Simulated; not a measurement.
# Bands by layer and vacuum level of the (110) face of SrAlSi (18-atom slab), part 4 of 4

How far below the vacuum do the levels of the (110) face of SrAlSi (18-atom slab) lie, and where along the normal do they sit?

DFT, PBEsol, plane-wave PAW, default files, scalar-relativistic.

So far. Step 2 (The crystal that the slab is cut from): The run ends at a pressure of -1.34 GPa. Step 4 (Bands by layer): The largest force component on a free atom is 0.015 eV/Å, so the atoms are at rest for these settings too. At the Fermi level the DOS is 8.32 states/eV a cell.

## 6. Maps in the surface zone

Analysers record intensity over the zone at fixed energy, so the same weights are taken on a square grid of wave vectors.

Input file input.yaml:

```yaml
crystal:
  lattice:
    - [4.77949609, 0.0, 0.0]
    - [0.0, 7.3608352582, 0.0]
    - [0.0, 0.0, 26.6244505445]
  atoms:
    - { symbol: Sr, position: [0.0, -0.0275260015, 0.7067629668] }
    - { symbol: Al, position: [0.5, 0.3332725946, 0.7043821411] }
    - { symbol: Si, position: [0.5, 0.6696493009, 0.699216668] }
    - { symbol: Sr, position: [0.0, 0.4950431293, 0.6237397668] }
    - { symbol: Al, position: [0.5, 0.8309494745, 0.6203330269] }
    - { symbol: Si, position: [0.5, 0.1682388092, 0.620684954] }
    - { symbol: Sr, position: [0.0, 0.0, 0.539904863] }
    - { symbol: Al, position: [0.5, 0.333333333, 0.539904863] }
    - { symbol: Si, position: [0.5, 0.666666667, 0.539904863] }
    - { symbol: Sr, position: [0.0, 0.5, 0.460095137] }
    - { symbol: Al, position: [0.5, 0.833333333, 0.460095137] }
    - { symbol: Si, position: [0.5, 0.166666667, 0.460095137] }
    - { symbol: Si, position: [0.5, 0.6682388092, 0.379315046] }
    - { symbol: Sr, position: [0.0, -0.0049568707, 0.3762602332] }
    - { symbol: Al, position: [0.5, 0.3309494745, 0.3796669731] }
    - { symbol: Sr, position: [0.0, 0.4724739985, 0.2932370332] }
    - { symbol: Al, position: [0.5, 0.8332725946, 0.2956178589] }
    - { symbol: Si, position: [0.5, 0.1696493009, 0.300783332] }
kpoints:
  mp_grid: { grid: [8, 6, 1] }
scf:
  occupations: { method: fermi_dirac, width: 0.05 }
  n_extra_bands: 26
hamiltonian:
  xc: pbesol
  pseudopotentials: { kind: paw }
output:
  forces: true
  write_potential: true
  volumetric_format: []
  eigenstates:
    kpoints:
      - [0.3800455, 0.0452166, 0.0]
      - [0.4317083, 0.0452166, 0.0]
      - [0.4833712, 0.0452166, 0.0]
      - [-0.4649659, 0.0452166, 0.0]
      - [-0.413303, 0.0452166, 0.0]
      - [-0.3616402, 0.0452166, 0.0]
      # [... 161 more points ...]
      - [-0.0516629, 0.0, 0.0]
      - [0.0, 0.0, 0.0]
    e_range: [-3.0, 1.5]
    unfold:
      supercell_matrix: [[1, 0, 0], [0, 1, 0], [0, 0, 1]]
      layers:
        axis: 3
        edges: [0.149412, 0.41988, 0.41998, 0.580194, 0.580294, 0.856999]
```

Run with:

```
$ dft run input.yaml --threads 4 --pin off --max-ram 12288MiB --backend cpu --events-out ev --progress --plain --runs-dir out
```

Numbers of over 12 decimals in the logs are rounded to 6 here.

What it wrote:

```text
[...]
Crystal: 18 atoms, lattice volume = 936.677 Å³
Basis set: ecut = 420 eV, 18239 PW (Γ), exchange–correlation on 64×100×360 points (8 copies of the dense FFT grid, shifted against one another)
Bands: 77, of which v1, the nominal top of the filled ones, is band 51 counted from 1 (50 counted from 0)
Symmetry: 4 space group operations
[...]
k-points: 20 of 48 (time reversal used)
[...]
SCF iter   1: F=—  HF=-27832.464847 eV  |F-HF|=—  |Δ(HF+E_count)|=         —  Δρ=2.52e-3  dr2=1.47e-1  ethr=1.77e-3  ⟨swp⟩=10.7  Hψ=10084  notcnv=0  defer=183
[...]
SCF iter   8: F=-27832.436057 eV  HF=-27832.436057 eV  |F-HF|=5.97e-10  |Δ(HF+E_count)|=   5.60e-8  Δρ=1.11e-6  dr2=2.66e-8  ethr=9.80e-11  ⟨swp⟩=30.2  Hψ=17762  notcnv=0
SCF 1 converged in 8 iterations: F = -27832.436057 eV  dr2 = 2.66e-8
[...]
SCF converged after 8 iterations
Free energy (F): -27832.436057 eV
[...]
Internal energy: -27832.368312 eV  (E = F + TS)
E sigma→0 (E₀):  -27832.402184 eV
Entropy (-TS):   -0.067744 eV (-3.764 meV/atom)
Fermi energy:    1.411769 eV
[...]
--- Forces (eV/Å), atoms counted from 1 ---
  atom   1  Sr    -0.00000000     0.00955133     0.01075371
  atom   2  Al    -0.00000000    -0.01201939    -0.00306482
  atom   3  Si    -0.00000000    -0.01543910    -0.00953139
  atom   4  Sr     0.00000000    -0.00824951    -0.00575821
  atom   5  Al     0.00000000    -0.00061033    -0.00713885
  atom   6  Si     0.00000000     0.00987034     0.00516833
  atom   7  Sr     0.00000000     0.02821944     0.09645710
  atom   8  Al     0.00000000    -0.13823038     0.14385692
  atom   9  Si     0.00000000     0.12691006    -0.08291469
  atom  10  Sr     0.00000000     0.02821944    -0.09645710
  atom  11  Al     0.00000000    -0.13823038    -0.14385692
  atom  12  Si     0.00000000     0.12691006     0.08291469
  atom  13  Si     0.00000000     0.00987034    -0.00516833
  atom  14  Sr     0.00000000    -0.00824951     0.00575821
  atom  15  Al     0.00000000    -0.00061033     0.00713885
  atom  16  Sr    -0.00000000     0.00955133    -0.01075371
  atom  17  Al    -0.00000000    -0.01201939     0.00306482
  atom  18  Si    -0.00000000    -0.01543910     0.00953139
  max |Σ_I F_I| component: 4.93e-6 eV/Å
--- Band table (eV; the first three rows and the last of 20) ---
  k-point 0: bands = [... 47 lower, 0.8394, 0.9478, 1.3667, 1.4972, 1.9937, 2.0198, 2.1419, 2.4394, ... 22 higher]
  k-point 1: bands = [... 47 lower, 0.9076, 0.9971, 1.3349, 1.5503, 1.9382, 2.1794, 2.3224, 2.4303, ... 22 higher]
  k-point 2: bands = [... 47 lower, 0.8364, 0.8926, 1.1964, 1.6157, 1.8121, 1.9518, 2.3247, 2.6384, ... 22 higher]
  k-point 19: bands = [... 47 lower, 0.6031, 0.7798, 0.7798, 1.1384, 1.1384, 1.5507, 1.5507, 1.9634, ... 22 higher]
```

It took 9.8 min on 4 threads of Arm Neoverse V2, shared host; peak memory 6.6 GiB.

A(k, E = +0.00 eV), top over kx and ky. Zero: Fermi level; centre [0, 0, 0]; axes [1, 0, 0], [0, 1, 0].

Values in eV⁻¹, 12 rows by 16 columns, each cell a mean:
```
1.10 1.17 1.14 1.17 1.97 1.86 1.42 1.41 1.41 1.42 1.86 1.97 1.17 1.14 1.17 1.10
2.12 2.08 2.12 2.08 2.05 1.59 1.16 1.17 1.17 1.16 1.59 2.05 2.08 2.12 2.08 2.12
1.50 2.00 1.87 1.25 1.31 1.08 0.79 0.88 0.88 0.79 1.08 1.31 1.25 1.87 2.00 1.50
1.54 1.95 1.86 1.30 1.34 1.09 0.80 0.89 0.89 0.80 1.09 1.34 1.30 1.86 1.95 1.54
2.08 2.04 2.09 2.02 2.05 1.60 1.17 1.17 1.17 1.17 1.60 2.05 2.02 2.09 2.04 2.08
1.10 1.17 1.14 1.17 1.97 1.86 1.41 1.41 1.41 1.41 1.86 1.97 1.17 1.14 1.17 1.10
1.10 1.17 1.14 1.17 1.97 1.86 1.41 1.41 1.41 1.41 1.86 1.97 1.17 1.14 1.17 1.10
2.08 2.04 2.09 2.02 2.05 1.60 1.17 1.17 1.17 1.17 1.60 2.05 2.02 2.09 2.04 2.08
1.54 1.95 1.86 1.30 1.34 1.09 0.80 0.89 0.89 0.80 1.09 1.34 1.30 1.86 1.95 1.54
1.50 2.00 1.87 1.25 1.31 1.08 0.79 0.88 0.88 0.79 1.08 1.31 1.25 1.87 2.00 1.50
2.12 2.08 2.12 2.08 2.05 1.59 1.16 1.17 1.17 1.16 1.59 2.05 2.08 2.12 2.08 2.12
1.10 1.17 1.14 1.17 1.97 1.86 1.42 1.41 1.41 1.42 1.86 1.97 1.17 1.14 1.17 1.10
```
Columns: kx (Å⁻¹) from -0.815 to 0.815; rows upwards: ky (Å⁻¹) from -0.815 to 0.815.

A(k, E = -0.50 eV), top over kx and ky. Zero: Fermi level; centre [0, 0, 0]; axes [1, 0, 0], [0, 1, 0].

Values in eV⁻¹, 12 rows by 16 columns, each cell a mean:
```
2.15 2.29 2.27 1.98 1.48 1.31 1.74 2.52 2.52 1.74 1.31 1.48 1.98 2.27 2.29 2.15
1.79 2.04 1.96 1.68 1.31 1.21 1.55 2.48 2.48 1.55 1.21 1.31 1.68 1.96 2.04 1.79
2.06 1.87 1.92 2.13 1.98 1.95 2.19 2.90 2.90 2.19 1.95 1.98 2.13 1.92 1.87 2.06
2.05 1.86 1.91 2.11 1.96 1.93 2.17 2.88 2.88 2.17 1.93 1.96 2.11 1.91 1.86 2.05
1.82 2.04 1.97 1.70 1.31 1.21 1.55 2.49 2.49 1.55 1.21 1.31 1.70 1.97 2.04 1.82
2.14 2.29 2.26 1.97 1.50 1.32 1.74 2.52 2.52 1.74 1.32 1.50 1.97 2.26 2.29 2.14
2.14 2.29 2.26 1.97 1.50 1.32 1.74 2.52 2.52 1.74 1.32 1.50 1.97 2.26 2.29 2.14
1.82 2.04 1.97 1.70 1.31 1.21 1.55 2.49 2.49 1.55 1.21 1.31 1.70 1.97 2.04 1.82
2.05 1.86 1.91 2.11 1.96 1.93 2.17 2.88 2.88 2.17 1.93 1.96 2.11 1.91 1.86 2.05
2.06 1.87 1.92 2.13 1.98 1.95 2.19 2.90 2.90 2.19 1.95 1.98 2.13 1.92 1.87 2.06
1.79 2.04 1.96 1.68 1.31 1.21 1.55 2.48 2.48 1.55 1.21 1.31 1.68 1.96 2.04 1.79
2.15 2.29 2.27 1.98 1.48 1.31 1.74 2.52 2.52 1.74 1.31 1.48 1.98 2.27 2.29 2.15
```
Columns: kx (Å⁻¹) from -0.815 to 0.815; rows upwards: ky (Å⁻¹) from -0.815 to 0.815.

In the map at +0.00 eV the intensity peaks 0.61 Å⁻¹ from the map's centre (the map runs past the first zone), and 97 % of the points pass 30 % of that peak; the grid step of 0.07 Å⁻¹ is coarse against sharp contours.

## 7. What came out

```
work function : 3.80 eV
```

The Fermi level of the (110) face of SrAlSi (18-atom slab) lies 3.80 eV below the vacuum. Only the strongest levels a point were stored, too few to count surface states. At 21.2 eV the valence spectrum has its highest listed peaks within 10.8 eV at 0.8 eV (Sr 4d*), 5.0 eV (mixed, Al 3s leading), 7.2 eV (Si 3s) and 7.8 eV (Si 3s). At 1486.7 eV the valence spectrum has its highest listed peaks within 13 eV at 0.8 eV (mixed, Si 3p leading), 1.8 eV (mixed, Si 3p leading), 5.1 eV (Al 3s), 7.3 eV (Si 3s) and 7.8 eV (Si 3s), and the deeper Sr 4p line at 17.4 eV is higher still (without the spin–orbit splitting that a measurement shows). The shell named is the one with most of the intensity, cross sections included, not always the one with most states there. The structure comes from a computed Materials Project entry, not from a measurement. The slab's own atoms span 11.0 Å, so bulk bands appear as a few quantum-well levels, and states of the two faces can mix.

[Logs are printed without paths, hosts, clocks, repeated set-up lines and the standing remarks that a program may print on its own settings, such as how far it seeks lower states.]

[Hosts, paths, dates, database ids (printed as entryN), source tags and the programs' standing remarks are cut or masked in the printed files.]

[Maps of the electrostatic potential energy from the program leave out the sawtooth potential of an applied field or a dipole correction, so their vacuum need not be flat; work functions include it.]
